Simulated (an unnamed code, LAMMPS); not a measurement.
# Glassy 67P2O5-33MgO (mol %) (80 atoms) in motion

How do the atoms of glassy 67P2O5-33MgO (mol %) (80 atoms) move, and what local order do they keep?

Method: Kohn-Sham DFT, PBE, PAW (set soft_2), plane waves, in the unnamed code.

### 1. The starting structure

The cell holds 80 atoms: 20 P, 5 Mg and 55 O. Its edges and angles: a = 9.952 Å, b = 9.952 Å, c = 9.952 Å, α = 90.0°, β = 90.0°, γ = 90.0°. 80 atoms (20 P, 5 Mg, 55 O) placed at random at 2.73 g/cm³, melted at 4000 K for 10 ps at fixed volume with the Morse and Coulomb pair potential with partial charges (Pedone, Malavasi, Menziani, Cormack and Segre, J. Phys. Chem. B 110, 11780 (2006)). Quenched from 4000 K to 300 K at 25 K/ps and fixed volume, held 5 ps.

Limits known from the start: The quench rate of 25 K/ps is many orders above laboratory rates, so the cell is likely richer in defects and strain than a real sample. The starting topology of bonds comes from the classical model. Only the Γ point is sampled, in a cell whose shortest periodic width is 10 Å.

### 2. Making the structure

A classical potential supplies the starting structure, since it reaches far longer times than DFT.

This step: classical MD, Morse and Coulomb pair potential with partial charges (Pedone, Malavasi, Menziani, Cormack and Segre, J. Phys. Chem. B 110, 11780 (2006)) (LAMMPS 22 Jul 2025 - Update 4).

The input, in.lmp:

```
# melt-quench of P20Mg5O55
units metal
atom_style charge
boundary p p p
region box block 0 9.9517 0 9.9517 0 9.9517
create_box 3 box
mass 1 30.9738   # P
mass 2 24.3050   # Mg
mass 3 15.9990   # O
create_atoms 1 random 20 317138 NULL overlap 1.5 maxtry 2000
create_atoms 2 random 5 317145 NULL overlap 1.5 maxtry 2000
create_atoms 3 random 55 317152 NULL overlap 1.5 maxtry 2000
pair_style hybrid/overlay pedone 5.5 coul/long 8.0
pair_coeff * * coul/long
pair_coeff 1 3 pedone 0.831326 2.585833 1.800790 1   # P-O
pair_coeff 2 3 pedone 0.038908 2.281000 2.586153 5   # Mg-O
pair_coeff 3 3 pedone 0.042395 1.379316 3.618701 22   # O-O
set type 1 charge 3
set type 2 charge 1.2
set type 3 charge -1.2
kspace_style pppm 1.0e-4
neigh_modify delay 0 every 1 check yes
thermo_style custom step time temp pe press density
thermo_modify norm yes
timestep 0.002
thermo 100
min_style cg
minimize 1e-4 1e-4 200 2000
reset_timestep 0
velocity all create 4000 317139 mom yes dist gaussian
fix lim all nve/limit 0.05
fix lan all langevin 4000 4000 0.2 317140 zero yes
thermo 500
run 1000 post no
# [... 7 lines left out ...]
fix md all nvt temp 4000 300 0.2
run 74000 post no
unfix md
thermo 1250
fix md all nvt temp 300 300 0.2
run 2500 post no
unfix md
write_dump all custom glass.dump id type xs ys zs modify sort id
```

Launch:

```bash
> lmp -in in.lmp -log none -nocite
```

Numbers of over 12 decimals in the logs are rounded to 6 here.

The program printed:

```text
LAMMPS (22 Jul 2025 - Update 4)
Created orthogonal box = (0 0 0) to (9.9517 9.9517 9.9517)
Created 20 atoms
Created 5 atoms
Created 55 atoms
PPPM initialization ...
  G vector (1/distance) = 0.39068159
  grid = 12 12 12
  estimated relative force accuracy = 5.4289643e-05
   Step          Time           Temp          PotEng         Press         Density
         0   0              0             -4.4998979      703530.83      2.7310257
        71   0.142          0             -20.784771      39732.829      2.7310257
Minimization stats:
  Stopping criterion = energy tolerance
[... 17 lines left out ...]
[... 1 line left out ...]
   Step          Time           Temp          PotEng         Press         Density
[... 11 lines left out ...]
     80000   160            300.56012     -21.013785      8346.9001      2.7310257
   Step          Time           Temp          PotEng         Press         Density
     80000   160            300.56012     -21.013785      8346.9001      2.7310257
     81250   162.5          294.86321     -21.015154      9650.9056      2.7310257
     82500   165            313.0955      -21.01307       27549.41       2.7310257
```

### 3. Dynamics started at 300 K

A Nosé–Hoover thermostat steers the temperature while disturbing the dynamics little. The time step is 1.0 fs.

The input, input.yaml:

```yaml
crystal:
  lattice:
    - [9.9517, 0.0, 0.0]
    - [0.0, 9.9517, 0.0]
    - [0.0, 0.0, 9.9517]
  atoms:
    - { symbol: P, position: [0.95942, 0.76997, 0.27849] }
    - { symbol: P, position: [0.25233, 0.99168, 0.89628] }
    - { symbol: P, position: [0.60551, 0.84707, 0.82597] }
    - { symbol: P, position: [0.836, 0.38136, 0.0528] }
    - { symbol: P, position: [0.65992, 0.13815, 0.94202] }
    - { symbol: P, position: [0.17945, 0.16335, 0.34894] }
    - { symbol: P, position: [0.90386, 0.30759, 0.35075] }
    - { symbol: P, position: [0.30434, 0.55292, 0.44411] }
    - { symbol: P, position: [0.90489, 0.7761, 0.84655] }
    - { symbol: P, position: [0.60252, 0.28572, 0.67038] }
    - { symbol: P, position: [0.24052, 0.70435, 0.18198] }
    - { symbol: P, position: [0.79585, 0.50349, 0.57035] }
    - { symbol: P, position: [0.02645, 0.12862, 0.7314] }
    - { symbol: P, position: [0.50228, 0.39827, 0.29198] }
    - { symbol: P, position: [0.38608, 0.1712, 0.11359] }
    - { symbol: P, position: [0.71306, 0.0858, 0.45969] }
    - { symbol: P, position: [0.89348, 0.98247, 0.08239] }
    - { symbol: P, position: [0.0307, 0.87121, 0.56964] }
    - { symbol: P, position: [0.47166, 0.90071, 0.27187] }
    - { symbol: P, position: [0.32341, 0.47775, 0.958] }
    - { symbol: Mg, position: [0.62087, 0.77894, 0.49765] }
    - { symbol: Mg, position: [0.58928, 0.61839, 0.06123] }
    - { symbol: Mg, position: [0.25994, 0.34094, 0.63746] }
    - { symbol: Mg, position: [0.03882, 0.48562, 0.79966] }
    - { symbol: Mg, position: [0.37258, 0.84859, 0.59651] }
    - { symbol: O, position: [0.75981, 0.95158, 0.51656] }
    - { symbol: O, position: [0.17662, 0.83392, 0.58204] }
    - { symbol: O, position: [0.96051, 0.37809, 0.96933] }
    - { symbol: O, position: [0.99659, 0.08485, 0.1067] }
    - { symbol: O, position: [0.23725, 0.47505, 0.83792] }
    - { symbol: O, position: [0.52658, 0.1615, 0.01405] }
    - { symbol: O, position: [0.1923, 0.49638, 0.51952] }
    - { symbol: O, position: [0.54435, 0.78501, 0.95131] }
    - { symbol: O, position: [0.30239, 0.09049, 0.99356] }
    - { symbol: O, position: [0.24326, 0.61304, 0.3141] }
    - { symbol: O, position: [0.59101, 0.80832, 0.26339] }
    - { symbol: O, position: [0.7447, 0.27036, 0.00228] }
    - { symbol: O, position: [0.75621, 0.04496, 0.04423] }
    - { symbol: O, position: [0.42942, 0.02822, 0.19513] }
    - { symbol: O, position: [0.46696, 0.26882, 0.22097] }
    - { symbol: O, position: [0.75334, 0.777, 0.83432] }
    - { symbol: O, position: [0.12708, 0.02432, 0.35773] }
    - { symbol: O, position: [0.63539, 0.22813, 0.80963] }
    - { symbol: O, position: [0.35135, 0.80297, 0.20548] }
    - { symbol: O, position: [0.10063, 0.76294, 0.20472] }
    - { symbol: O, position: [0.13072, 0.05046, 0.81882] }
    - { symbol: O, position: [0.88616, 0.88473, 0.20187] }
    - { symbol: O, position: [0.72378, 0.62167, 0.51614] }
    - { symbol: O, position: [0.02209, 0.02854, 0.61156] }
    - { symbol: O, position: [0.75522, 0.50527, 0.05642] }
    - { symbol: O, position: [0.46077, 0.33682, 0.65158] }
    - { symbol: O, position: [0.91246, 0.63112, 0.26346] }
    - { symbol: O, position: [0.25211, 0.19034, 0.21526] }
    - { symbol: O, position: [0.44379, 0.90806, 0.42164] }
    - { symbol: O, position: [0.64229, 0.17115, 0.57036] }
    - { symbol: O, position: [0.32609, 0.33987, 0.02628] }
    - { symbol: O, position: [0.89037, 0.12354, 0.7958] }
    - { symbol: O, position: [0.39124, 0.43853, 0.39168] }
    - { symbol: O, position: [0.89772, 0.53953, 0.67707] }
    - { symbol: O, position: [0.63849, 0.06462, 0.3319] }
    - { symbol: O, position: [0.35299, 0.96813, 0.78439] }
    - { symbol: O, position: [0.05581, 0.26643, 0.35464] }
    - { symbol: O, position: [0.27059, 0.59586, 0.06907] }
    - { symbol: O, position: [0.87027, 0.34079, 0.20399] }
    - { symbol: O, position: [0.46324, 0.51972, 0.92639] }
    - { symbol: O, position: [0.87245, 0.41474, 0.45902] }
    - { symbol: O, position: [0.96137, 0.8216, 0.70346] }
    - { symbol: O, position: [0.6356, 0.00167, 0.85683] }
    - { symbol: O, position: [0.21594, 0.86318, 0.96593] }
    - { symbol: O, position: [0.38549, 0.65642, 0.5113] }
    - { symbol: O, position: [0.25678, 0.19036, 0.47493] }
    - { symbol: O, position: [0.92376, 0.89267, 0.95354] }
    - { symbol: O, position: [0.70236, 0.40231, 0.63862] }
    - { symbol: O, position: [0.98367, 0.81269, 0.43256] }
    - { symbol: O, position: [0.55767, 0.82082, 0.68891] }
    - { symbol: O, position: [0.98536, 0.66406, 0.90317] }
    - { symbol: O, position: [0.8361, 0.17968, 0.41011] }
    - { symbol: O, position: [0.62895, 0.36685, 0.37054] }
    - { symbol: O, position: [0.50991, 0.51445, 0.20158] }
    - { symbol: O, position: [0.07316, 0.26527, 0.69132] }
kpoints:
  mp_grid: { grid: [1, 1, 1] }
hamiltonian:
  xc: pbe
scf:
  occupations: { method: fixed }
output:
  forces: true
md:
  timestep: 1.0
  n_steps: 323
  ensemble: nvt_nose_hoover
  temperature: 300
  initial_velocities: maxwell_boltzmann
  seed: 612
```

Launch:

```bash
> dft run input.yaml --threads 4 --pin off --max-ram 8192MiB --backend cpu --events-out ev --progress --plain --runs-dir out
```

The program printed:

```text
Warning: md: disabling space-group detection — thermal motion breaks the input geometry's symmetry, so no spatial operation reduces the k-mesh or symmetrises the density; time reversal is kept, so that k and −k are solved as one point where they differ and the mesh holds both, and exact exchange and, on two spinor components, a DFT+U term hold to it where the run has them: [...]
Engine: dft, aarch64-unknown-linux-gnu
Pseudopotentials: kind: paw
Pseudopotential: P, paw, valence charge 5, recommended cutoff 420 eV (normal), P.paw
Pseudopotential: Mg, paw, valence charge 10, recommended cutoff 420 eV (normal), Mg.paw
Pseudopotential: O, paw, valence charge 6, recommended cutoff 420 eV (normal), O.paw
[... 5 lines on functional and potentials left out ...]
Crystal: 80 atoms, lattice volume = 985.580 Å³
Basis set: ecut = 420 eV, 19309 PW (Γ), exchange–correlation on 144×144×144 points (8 copies of the dense FFT grid, shifted against one another)
Bands: 320, of which v1, the nominal top of the filled ones, is band 240 counted from 1 (239 counted from 0)
Symmetry: 1 space group operations
k-points: 1
[... 7 lines on functional and potentials left out ...]
Initial density: superposition of atomic densities (neutral atoms: chi_scale 0, normalization atom), corrected by the library's trained network
Initial wavefunctions: pseudopotential atomic-orbital guess
Functional: x = pbe(κ = 0.804, μ = 0.219515), c = pbe(β = 0.066725)
SCF iter   1: F=—  HF=-55961.151613 eV  |F-HF|=—  |Δ(HF+E_count)|=         —  Δρ=5.01e-3  dr2=3.20e-1  ethr=1.77e-3  ⟨swp⟩=7.0  Hψ=1174  notcnv=0  defer=78
preconditioner: auto → Resta (q_TF=auto, 2.420 Å⁻¹)  ε∞=3.2  [insulator: Δε(μ)=2.391 eV  Ē_g=16.840 eV  n_scr=250 (ndim 8)  ℏωp=24.8 eV  f_vac=0.149  ε∞_Penn≈3.2]
SCF iter   2: F=—  HF=-55961.092497 eV  |F-HF|=—  |Δ(HF+E_count)|=   5.91e-2  Δρ=2.60e-3  dr2=6.72e-2  ethr=6.67e-5  ⟨swp⟩=3.0  Hψ=578  notcnv=0  defer=78
SCF iter   3: F=—  HF=-55961.083065 eV  |F-HF|=—  |Δ(HF+E_count)|=   9.43e-3  Δρ=1.07e-3  dr2=1.95e-2  ethr=1.40e-5  ⟨swp⟩=4.0  Hψ=430  notcnv=0  defer=70
automatic band count: iteration 3 solves 312 bands in place of 320: the levels show a gap, and the empty bands left out lie too high to hold charge; the band table lists the bands solved (type scf.n_extra_bands for more)
SCF iter   4: F=—  HF=-55961.078826 eV  |F-HF|=—  |Δ(HF+E_count)|=   4.24e-3  Δρ=4.28e-4  dr2=1.87e-3  ethr=4.06e-6  ⟨swp⟩=3.0  Hψ=445  notcnv=0  defer=70
SCF iter   5: F=—  HF=-55961.078700 eV  |F-HF|=—  |Δ(HF+E_count)|=   1.25e-4  Δρ=2.17e-4  dr2=3.88e-4  ethr=3.90e-7  ⟨swp⟩=2.0  Hψ=505  notcnv=0  defer=70
SCF iter   6: F=—  HF=-55961.078694 eV  |F-HF|=—  |Δ(HF+E_count)|=   6.16e-6  Δρ=6.56e-5  dr2=3.46e-5  ethr=8.09e-8  ⟨swp⟩=3.0  Hψ=466  notcnv=0  defer=70
SCF iter   7: F=—  HF=-55961.080059 eV  |F-HF|=—  |Δ(HF+E_count)|=   1.36e-3  Δρ=3.46e-5  dr2=9.95e-6  ethr=7.21e-9  ⟨swp⟩=3.0  Hψ=501  notcnv=0  defer=70
SCF iter   8: F=—  HF=-55961.080060 eV  |F-HF|=—  |Δ(HF+E_count)|=   1.20e-6  Δρ=9.80e-6  dr2=9.24e-7  ethr=2.07e-9  ⟨swp⟩=3.0  Hψ=455  notcnv=0  defer=70
SCF iter   9: F=—  HF=-55961.080061 eV  |F-HF|=—  |Δ(HF+E_count)|=   7.68e-7  Δρ=4.27e-6  dr2=1.74e-7  ethr=1.92e-10  ⟨swp⟩=3.0  Hψ=446  notcnv=0  defer=70
SCF iter  10: F=-55961.080061 eV  HF=-55961.080061 eV  |F-HF|=1.21e-8  |Δ(HF+E_count)|=   1.04e-7  Δρ=2.47e-6  dr2=5.20e-8  ethr=1.67e-11  ⟨swp⟩=6.0  Hψ=1126  notcnv=0
SCF 1 converged in 10 iterations: F = -55961.080061 eV  dr2 = 5.20e-8
  greatest PAW one-centre occupation: 1.000 electrons in one spin orbital (limit 2), on the Mg atom at site 24 (counted from 0), in its partial waves of l = 0
md step     0: t =     0.00 fs  T =   300.0 K  F+E_penalty+E_count = -55961.08006101 eV  E_kin = 3.063462 eV  conserved = -55958.01659903 eV  (10 SCF iters)
[... from here on, the SCF cycles and remarks between the steps are left out ...]
md step     1: t =     1.00 fs  T =   298.0 K  F+E_penalty+E_count = -55961.05888980 eV  E_kin = 3.043132 eV  conserved = -55958.01575846 eV  (8 SCF iters)
md step     2: t =     2.00 fs  T =   313.2 K  F+E_penalty+E_count = -55961.21465372 eV  E_kin = 3.197916 eV  conserved = -55958.01673853 eV  (8 SCF iters)
md step     3: t =     3.00 fs  T =   344.0 K  F+E_penalty+E_count = -55961.53193905 eV  E_kin = 3.512661 eV  conserved = -55958.01924382 eV  (8 SCF iters)
md step     4: t =     4.00 fs  T =   386.7 K  F+E_penalty+E_count = -55961.97118475 eV  E_kin = 3.948353 eV  conserved = -55958.02264487 eV  (8 SCF iters)
md step     5: t =     5.00 fs  T =   435.9 K  F+E_penalty+E_count = -55962.47834561 eV  E_kin = 4.451546 eV  conserved = -55958.02619380 eV  (4 SCF iters)
md step     6: t =     6.00 fs  T =   486.3 K  F+E_penalty+E_count = -55962.99650150 eV  E_kin = 4.965764 eV  conserved = -55958.02923267 eV  (4 SCF iters)
md step     7: t =     7.00 fs  T =   532.9 K  F+E_penalty+E_count = -55963.47620416 eV  E_kin = 5.441721 eV  conserved = -55958.03133838 eV  (4 SCF iters)
md step     8: t =     8.00 fs  T =   572.3 K  F+E_penalty+E_count = -55963.88228855 eV  E_kin = 5.844112 eV  conserved = -55958.03237941 eV  (4 SCF iters)
md step     9: t =     9.00 fs  T =   602.6 K  F+E_penalty+E_count = -55964.19616943 eV  E_kin = 6.153979 eV  conserved = -55958.03248882 eV  (4 SCF iters)
md step    10: t =    10.00 fs  T =   623.5 K  F+E_penalty+E_count = -55964.41397993 eV  E_kin = 6.366973 eV  conserved = -55958.03196963 eV  (9 SCF iters)
md step    11: t =    11.00 fs  T =   635.5 K  F+E_penalty+E_count = -55964.54209006 eV  E_kin = 6.489040 eV  conserved = -55958.03115035 eV  (4 SCF iters)
md step    12: t =    12.00 fs  T =   639.6 K  F+E_penalty+E_count = -55964.59214252 eV  E_kin = 6.531574 eV  conserved = -55958.03026158 eV  (3 SCF iters)
md step    13: t =    13.00 fs  T =   637.3 K  F+E_penalty+E_count = -55964.57744183 eV  E_kin = 6.507848 eV  conserved = -55958.02938685 eV  (4 SCF iters)
md step    14: t =    14.00 fs  T =   629.8 K  F+E_penalty+E_count = -55964.51145332 eV  E_kin = 6.431460 eV  conserved = -55958.02850321 eV  (4 SCF iters)
md step    15: t =    15.00 fs  T =   618.5 K  F+E_penalty+E_count = -55964.40786571 eV  E_kin = 6.316273 eV  conserved = -55958.02757812 eV  (4 SCF iters)
md step    16: t =    16.00 fs  T =   604.9 K  F+E_penalty+E_count = -55964.28085667 eV  E_kin = 6.176578 eV  conserved = -55958.02665571 eV  (3 SCF iters)
md step    17: t =    17.00 fs  T =   590.1 K  F+E_penalty+E_count = -55964.14425685 eV  E_kin = 6.026209 eV  conserved = -55958.02588635 eV  (3 SCF iters)
md step    18: t =    18.00 fs  T =   575.5 K  F+E_penalty+E_count = -55964.00925559 eV  E_kin = 5.876294 eV  conserved = -55958.02546406 eV  (4 SCF iters)
md step    19: t =    19.00 fs  T =   561.4 K  F+E_penalty+E_count = -55963.88160166 eV  E_kin = 5.732579 eV  conserved = -55958.02550166 eV  (4 SCF iters)
md step    20: t =    20.00 fs  T =   547.8 K  F+E_penalty+E_count = -55963.76007060 eV  E_kin = 5.593999 eV  conserved = -55958.02593478 eV  (9 SCF iters)
md step    21: t =    21.00 fs  T =   534.1 K  F+E_penalty+E_count = -55963.63754795 eV  E_kin = 5.453774 eV  conserved = -55958.02653057 eV  (4 SCF iters)
md step    22: t =    22.00 fs  T =   519.3 K  F+E_penalty+E_count = -55963.50461516 eV  E_kin = 5.302906 eV  conserved = -55958.02699212 eV  (4 SCF iters)
md step    23: t =    23.00 fs  T =   502.8 K  F+E_penalty+E_count = -55963.35406386 eV  E_kin = 5.134567 eV  conserved = -55958.02709454 eV  (4 SCF iters)
[...]
md step   316: t =   316.00 fs  T =   304.1 K  F+E_penalty+E_count = -55966.85908006 eV  E_kin = 3.105062 eV  conserved = -55958.03652578 eV  (3 SCF iters)
md step   317: t =   317.00 fs  T =   306.3 K  F+E_penalty+E_count = -55966.89324372 eV  E_kin = 3.128121 eV  conserved = -55958.03703132 eV  (4 SCF iters)
md step   318: t =   318.00 fs  T =   306.3 K  F+E_penalty+E_count = -55966.90401549 eV  E_kin = 3.128125 eV  conserved = -55958.03723050 eV  (3 SCF iters)
md step   319: t =   319.00 fs  T =   303.8 K  F+E_penalty+E_count = -55966.88850937 eV  E_kin = 3.102284 eV  conserved = -55958.03710967 eV  (4 SCF iters)
md step   320: t =   320.00 fs  T =   299.0 K  F+E_penalty+E_count = -55966.84894956 eV  E_kin = 3.052869 eV  conserved = -55958.03670602 eV  (8 SCF iters)
md step   321: t =   321.00 fs  T =   292.5 K  F+E_penalty+E_count = -55966.79203149 eV  E_kin = 2.986558 eV  conserved = -55958.03611031 eV  (4 SCF iters)
md step   322: t =   322.00 fs  T =   285.3 K  F+E_penalty+E_count = -55966.72754245 eV  E_kin = 2.913068 eV  conserved = -55958.03544131 eV  (4 SCF iters)
md step   323: t =   323.00 fs  T =   278.4 K  F+E_penalty+E_count = -55966.66645009 eV  E_kin = 2.843250 eV  conserved = -55958.03482989 eV  (8 SCF iters)
SCF converged after 8 iterations
Free energy (F): -55966.666450 eV
Harris-Foulkes:  -55966.666450 eV  (|F-HF|=4.12e-9)
Internal energy: -55966.666450 eV  (E = F + TS)
E sigma→0 (E₀):  -55966.666450 eV
Fermi energy:    4.086024 eV
--- Per-component energies (eV) ---
  E_band       = -3674.258605
  E_kinetic    = 11690.546966
  E_local      = -37404.631704  (includes V_loc(G=0)·N_el)
  E_nonlocal   = 3718.546553
  E_hartree    = 13619.234490
  E_xc         = -5469.028232
  E_vxc        = -6628.572612  (∫ρ·V_xc dr)
  E_paw        = -21567.931422  (= ΣΔE_a)
  E_vpaw       = -2288.755798  (= ΣTr[D̂ρ^β])
  E_aug_tail   = 0.137919  (compensation charges beyond the density's cutoff)
  E_ewald      = -20553.541019
  E_smearing   = -0.000000  (= −TS)
  E_closure    = -0.000000  (closes the sum)
  Σ components = -55966.666450   (vs F -55966.666450, Δ=0.00e0)
--- Forces (eV/Å), atoms counted from 1 ---
  atom   1  P     -0.49087904     1.85182222     1.10897491
  atom   2  P     -0.49650892    -0.68329763    -3.20733136
  atom   3  P      0.59815700    -0.33688299     0.60757138
  atom   4  P      1.03690877    -0.84692142     0.28999906
  atom   5  P     -0.27178331     0.28194558     0.14550580
  atom   6  P     -2.14600557    -0.95099978     2.74833800
  atom   7  P      0.29610468     0.47466616    -1.87297021
  atom   8  P      0.66094517     3.13624404     1.02925859
  atom   9  P      0.56316967     2.83357150    -1.94946086
  atom  10  P      0.03505889    -0.12950927    -0.00986671
  atom  11  P     -0.78538578    -1.31797477    -0.62316022
  atom  12  P      1.81442445    -0.47589224     0.43183970
  atom  13  P      0.04927235     2.25513652    -0.88420916
  atom  14  P      0.45680053    -1.51388035     0.82658161
[...]
atom  79  O     -0.81625546     0.61734200    -0.21207871
  atom  80  O     -1.29577542    -2.16796272     0.48423117
  max |Σ_I F_I| component: 6.18e-5 eV/Å
--- MD trajectory: 323 steps, t = 0.0 → 323.0 fs ---
  final state: T = 278.4 K   F+E_penalty+E_count = -55966.66645009 eV   E_kin = 2.843250 eV
  conserved energy: peak-to-peak 2.147e-2 eV (2.684e-4 eV/atom) over 323.0 fs
```

The job ended after 27 min (4 threads of Arm Neoverse V1, shared host; peak memory 1.2 GiB; 1.7 h of CPU time).

The program notes that it switched symmetry off.

Rows from the run:

| time (fs) | T (K) | potential (meV/atom) | conserved (meV/atom) |
| --- | --- | --- | --- |
| 0.0 | 300 | 0.0 | 0.00 |
| 22.0 | 519 | -30.3 | -0.13 |
| 43.0 | 593 | -44.8 | -0.16 |
| 65.0 | 521 | -43.1 | -0.16 |
| 86.0 | 466 | -41.8 | -0.15 |
| 108.0 | 507 | -52.5 | -0.18 |
| 129.0 | 493 | -56.3 | -0.19 |
| 151.0 | 440 | -55.9 | -0.19 |
| 172.0 | 380 | -53.7 | -0.19 |
| 194.0 | 414 | -63.1 | -0.22 |
| 215.0 | 418 | -68.2 | -0.22 |
| 237.0 | 372 | -67.2 | -0.23 |
| 258.0 | 332 | -66.2 | -0.20 |
| 280.0 | 344 | -71.7 | -0.24 |
| 301.0 | 341 | -74.7 | -0.23 |
| 323.0 | 278 | -69.8 | -0.23 |

Mean square displacement from the first frame to the last: P 0.15 Å², Mg 0.34 Å², O 0.39 Å².

[end of part 1 of 3]

[Logs are printed without paths, hosts, clocks, repeated set-up lines and the standing remarks that a program may print on its own settings, such as how far it seeks lower states.]

[Hosts, paths, dates, database ids (printed as entryN), source tags and the programs' standing remarks are cut or masked in the printed files.]
